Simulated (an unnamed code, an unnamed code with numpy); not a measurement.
# Selenium: band edges against volume, part 4 of 4

How does the volume move the gap of Selenium? The cell was relaxed beforehand at this level; its volume lies 9.3 % over that of the starting entry.

unnamed code; DFT PBE, scalar-relativistic, plane waves, PAW.

So far, gap (eV): step 5 (effective masses, V/V0 1.06) 1.17; step 8 (V/V0 1.03) 1.10; step 11 (V/V0 0.97) 0.956; step 14 (V/V0 0.94) 0.878; step 17 (V/V0 0.9) 0.756.

## (19) Band mesh and path, V/V0 0.85

input.yaml reads:

```yaml
crystal:
  lattice:
    - [4.1418583071, 0.0, 0.0]
    - [-2.0709291536, 3.5869545129, 0.0]
    - [0.0, 0.0, 5.1121698101]
  atoms:
    - { symbol: Se, position: [0.2420067111, 0.0, 0.3333333333] }
    - { symbol: Se, position: [0.0, 0.2420067111, 0.6666666667] }
    - { symbol: Se, position: [0.7579932889, 0.7579932889, 0.0] }
kpoints:
  mp_grid: { grid: [9, 9, 6] }
  band_path:
    path:
      - [[0.0, 0.0, 0.0], [0.5, 0.0, 0.0], [0.33333333, 0.33333333, 0.0], [0.0, 0.0, 0.0], [0.0, 0.0, 0.5], [0.5, 0.0, 0.5], [0.33333333, 0.33333333, 0.5], [0.0, 0.0, 0.5]]
      - [[0.5, 0.0, 0.5], [0.5, 0.0, 0.0]]
      - [[0.33333333, 0.33333333, 0.5], [0.33333333, 0.33333333, 0.0]]
    npoints: 8
hamiltonian:
  xc: pbe
scf:
  occupations: { method: gaussian, width: 0.01 }
  n_extra_bands: 9
output:
  eigenvalues: true
  boltztrap: { nscf_kmesh: [12, 12, 8] }
checkpoint:
  read: start.run
  write: ck
  compress: false
  write_wavefunctions: false
  write_every: 100000
```

Launch:

```sh
$ dft run input.yaml --threads 4 --pin off --max-ram 8192MiB --backend cpu --events-out ev --progress --plain --runs-dir out
```

Numbers of over 12 decimals in the logs are rounded to 6 here.

Log:

```text
[...]
Crystal: 3 atoms, lattice volume = 75.950 Å³
Basis set: ecut = 420 eV, 1469 PW (Γ)
Bands: 33, of which v1, the nominal top of the filled ones, is band 24 counted from 1 (23 counted from 0)
Symmetry: 6 space group operations
[...]
k-points: 62 of 486 (time reversal used)
[...]
--- Band table (eV; the first three rows and the last of 62) ---
  k-point 0: bands = [... 20 lower, 4.3656, 6.0182, 6.0182, 7.4111, 9.4125, 9.4125, 9.9370, 14.3392, ... 5 higher]
  k-point 1: bands = [... 20 lower, 4.6909, 5.9962, 6.2000, 7.2834, 9.2267, 9.2458, 9.6661, 14.4344, ... 5 higher]
  k-point 2: bands = [... 20 lower, 4.8434, 6.1531, 6.4477, 6.9336, 8.9343, 8.9951, 9.1964, 13.9918, ... 5 higher]
  k-point 61: bands = [... 20 lower, 2.6281, 6.7726, 7.8263, 7.8263, 8.4935, 10.2304, 10.2304, 14.9521, ... 5 higher]
[key lines of the parts left out:]
SCF converged after 2 iterations
Free energy (F): -16407.182571 eV
Fermi energy:    8.178223 eV
```

Elapsed: 7.4 s, on 4 threads of Arm Neoverse V2, shared host; peak memory 0.43 GiB; 29 s of CPU time.

The electronic bands at the labelled points (eV, zero at the Fermi level of the run; v1 is the highest filled band, c1 the lowest empty one):

| point | v4 | v3 | v2 | v1 | c1 | c2 | c3 | c4 |
| --- | --- | --- | --- | --- | --- | --- | --- | --- |
| Γ | -3.81 | -2.16 | -2.16 | -0.77 | 1.23 | 1.23 | 1.76 | 6.16 |
| halfway | -3.96 | -2.10 | -1.70 | -1.14 | 1.24 | 1.40 | 2.27 | 5.29 |
| M | -3.94 | -3.62 | -1.82 | -1.28 | 1.28 | 1.57 | 3.88 | 4.41 |
| halfway | -3.73 | -3.52 | -2.38 | -1.96 | 1.91 | 2.41 | 3.65 | 5.07 |
| K | -3.36 | -3.36 | -3.18 | -2.47 | 2.86 | 2.86 | 3.39 | 5.75 |
| halfway | -3.73 | -2.31 | -1.83 | -1.54 | 1.65 | 1.74 | 2.32 | 5.46 |
| Γ | -3.81 | -2.16 | -2.16 | -0.77 | 1.23 | 1.23 | 1.76 | 6.16 |
| halfway | -3.38 | -2.13 | -1.85 | -1.05 | 0.89 | 0.93 | 1.25 | 6.06 |
| A | -3.42 | -1.68 | -1.68 | -1.61 | 0.72 | 0.73 | 0.73 | 5.58 |
| halfway | -4.00 | -2.21 | -1.93 | -1.43 | 1.25 | 1.78 | 2.29 | 6.02 |
| L | -4.48 | -2.54 | -2.05 | -0.35 | 1.10 | 2.28 | 2.59 | 5.82 |
| halfway | -5.09 | -1.67 | -1.57 | -0.29 | 0.88 | 2.14 | 2.34 | 6.11 |
| H | -5.55 | -1.41 | -0.35 | -0.35 | 0.32 | 2.05 | 2.05 | 6.77 |
| halfway | -4.40 | -1.96 | -1.73 | -1.29 | 1.00 | 2.07 | 2.42 | 5.94 |
| A | -3.42 | -1.68 | -1.68 | -1.61 | 0.72 | 0.73 | 0.73 | 5.58 |
| jump to L | -4.48 | -2.54 | -2.05 | -0.35 | 1.10 | 2.28 | 2.59 | 5.82 |
| halfway | -4.12 | -2.38 | -2.15 | -1.39 | 1.36 | 2.15 | 3.04 | 5.29 |
| M | -3.94 | -3.62 | -1.82 | -1.28 | 1.28 | 1.57 | 3.88 | 4.41 |
| jump to H | -5.55 | -1.41 | -0.35 | -0.35 | 0.32 | 2.05 | 2.05 | 6.77 |
| halfway | -4.48 | -2.95 | -1.75 | -1.05 | 1.84 | 2.70 | 2.74 | 6.50 |
| K | -3.36 | -3.36 | -3.18 | -2.47 | 2.86 | 2.86 | 3.39 | 5.75 |

The electronic bands as a text plot (rows in eV, shown from -6.4 to 4.4 only):

```
    4.2 |       +                                          +
    3.7 |      ++++                                       ++
    3.3 |     +    +++                                         ++
    2.8 |    +     +++++                               +++    +++
    2.4 |   +     ++ ++++             +++++++   +++    ++   ++ +
    1.9 |+++     ++    +++++++       ++     +++++ ++     ++ + +
    1.5 |  +++++++      ++++  +     ++ +            +   ++++ +
    1.0 |++++              +++++++ ++++ ++++    ++++++ +
    0.6 |                       ++++        ++ +     ++     +
    0.1 |                                     +
   -0.3 |                               *******        *    *
   -0.8 |**                ****        *       **           **
   -1.2 |  ******        **    **     *     *** ****    **** **
   -1.7 | ********     *****   *******     **  ********   *** **
   -2.1 |****    ***  ***********   ********      ***  ***      *
   -2.6 |    *    * ****               ****            * *   * *
   -3.0 |     *    ****                                   *   * *
   -3.5 |      *******   ***  *******               ***    *   **
   -3.9 |**********   ***   ****     **            **   ****   *
   -4.4 |***               **  *      *****       *    *      *
   -4.8 |  ****         ****    *****    ***     *   ***     *
   -5.3 |   ** **********            *      ** **  **   *****  **
   -5.7 |     *****                   *      **  **      ********
   -6.2 |                              **********      **   *
         Γ      M   K        Γ    A      L    H      A|L  M|H   K
```

On this path the gap is indirect, 0.58 eV, with the valence top between L and H and the conduction bottom at H. The least direct gap is 0.67 eV.

## (20) Effective masses, V/V0 0.85

input.yaml, the sections that differ from step 19:

```yaml
kpoints:
  mp_grid: { grid: [9, 9, 6] }
output:
  eigenvalues: true
  eigenstates:
    kpoints:
      - [0.333333333, 0.333333333, -0.5]
      - [0.338606911, 0.330696544, -0.5]
      - [0.333333333, 0.337900386, -0.5]
      - [0.333333333, 0.333333333, -0.493490983]
      - [0.337062316, 0.334698236, -0.5]
      - [0.337062316, 0.328239448, -0.5]
      - [0.337062316, 0.331468842, -0.49539743]
      - [0.337062316, 0.331468842, -0.50460257]
      [... 257 more points cut here ...]
# crystal, hamiltonian, scf, checkpoint: as in step 19
```

Log:

```text
[...]
Crystal: 3 atoms, lattice volume = 75.950 Å³
Basis set: ecut = 420 eV, 1469 PW (Γ)
Bands: 33, of which v1, the nominal top of the filled ones, is band 24 counted from 1 (23 counted from 0)
Symmetry: 6 space group operations
[...]
k-points: 62 of 486 (time reversal used)
[...]
--- Band table (eV; the first three rows and the last of 62) ---
  k-point 0: bands = [... 20 lower, 4.3656, 6.0182, 6.0182, 7.4111, 9.4125, 9.4125, 9.9370, 14.3392, ... 5 higher]
  k-point 1: bands = [... 20 lower, 4.6909, 5.9962, 6.2000, 7.2834, 9.2267, 9.2458, 9.6661, 14.4344, ... 5 higher]
  k-point 2: bands = [... 20 lower, 4.8434, 6.1531, 6.4477, 6.9336, 8.9343, 8.9951, 9.1964, 13.9918, ... 5 higher]
  k-point 61: bands = [... 20 lower, 2.6281, 6.7726, 7.8263, 7.8263, 8.4935, 10.2304, 10.2304, 14.9521, ... 5 higher]
[key lines of the parts left out:]
SCF converged after 2 iterations
Free energy (F): -16407.182571 eV
Fermi energy:    8.178223 eV
```

The job ended after 10 s (4 threads; peak memory 0.55 GiB).

At V/V0 = 0.85 the gap is 0.58 eV, from k = (0.23, -0.62, -0.5) to H, against 0.76 eV (k = (0.18, -0.59, -0.5) to H) at 0.9.

## (21) The series

This step: DFT PBE, scalar-relativistic, plane waves, PAW (unnamed code with numpy post-processing).

Series, by row:

| V/V0 | pressure (GPa) | gap (eV) | VBM | CBM | electron conductivity mass (m_e) | hole conductivity mass (m_e) |
| --- | --- | --- | --- | --- | --- | --- |
| 1.06 | -0.18 | 1.17 | L | H | 0.315 | 0.585 |
| 1.03 | -0.11 | 1.102 | L | H | 0.286 | 0.529 |
| 0.97 | 0.17 | 0.9563 | L | H | 0.229 | 0.426 |
| 0.94 | 0.4 | 0.878 | general | H | 0.201 | 0.391 |
| 0.9 | 0.85 | 0.7558 | general | H | 0.166 | 0.339 |
| 0.85 | 1.77 | 0.5817 | general | H | 0.124 | 0.272 |

Gap against pressure:

| pressure (GPa) | gap (eV) |
| --- | --- |
| -0.180 | 1.17 |
| -0.110 | 1.10 |
| 0.170 | 0.956 |
| 0.400 | 0.878 |
| 0.850 | 0.756 |
| 1.770 | 0.582 |

## (22) Outcome

```yaml
v_v0_first_and_last: 1.06 and 0.85
pressure_gpa_first_and_last: -0.18 and 1.77
gap_ev_first_and_last: 1.170 and 0.5817
vbm_first_and_last: L and general
electron_conductivity_mass_m_e_first_and_last: 0.315 and 0.124
hole_conductivity_mass_m_e_first_and_last: 0.585 and 0.272
```

**Reading.** A parabola through the 3 points from -0.2 to 0.2 GPa with the conduction minimum at H gives a gap of 1.02 eV and a slope of -598 meV/GPa at zero pressure. The gap narrows with pressure over the whole range. A real crystal may change phase within this range. Semilocal functionals usually give gaps that are too small, and light masses that are too light along with them. Spin–orbit coupling is left out, which can shift and split bands of the heavier elements.

[Launcher and loader lines and one remark on files are left out of these logs.]

[Logs are printed without paths, hosts, clocks, repeated set-up lines and the standing remarks that a program may print on its own settings, such as how far it seeks lower states.]

[Hosts, paths, dates, database ids (printed as entryN), source tags and the programs' standing remarks are cut or masked in the printed files.]
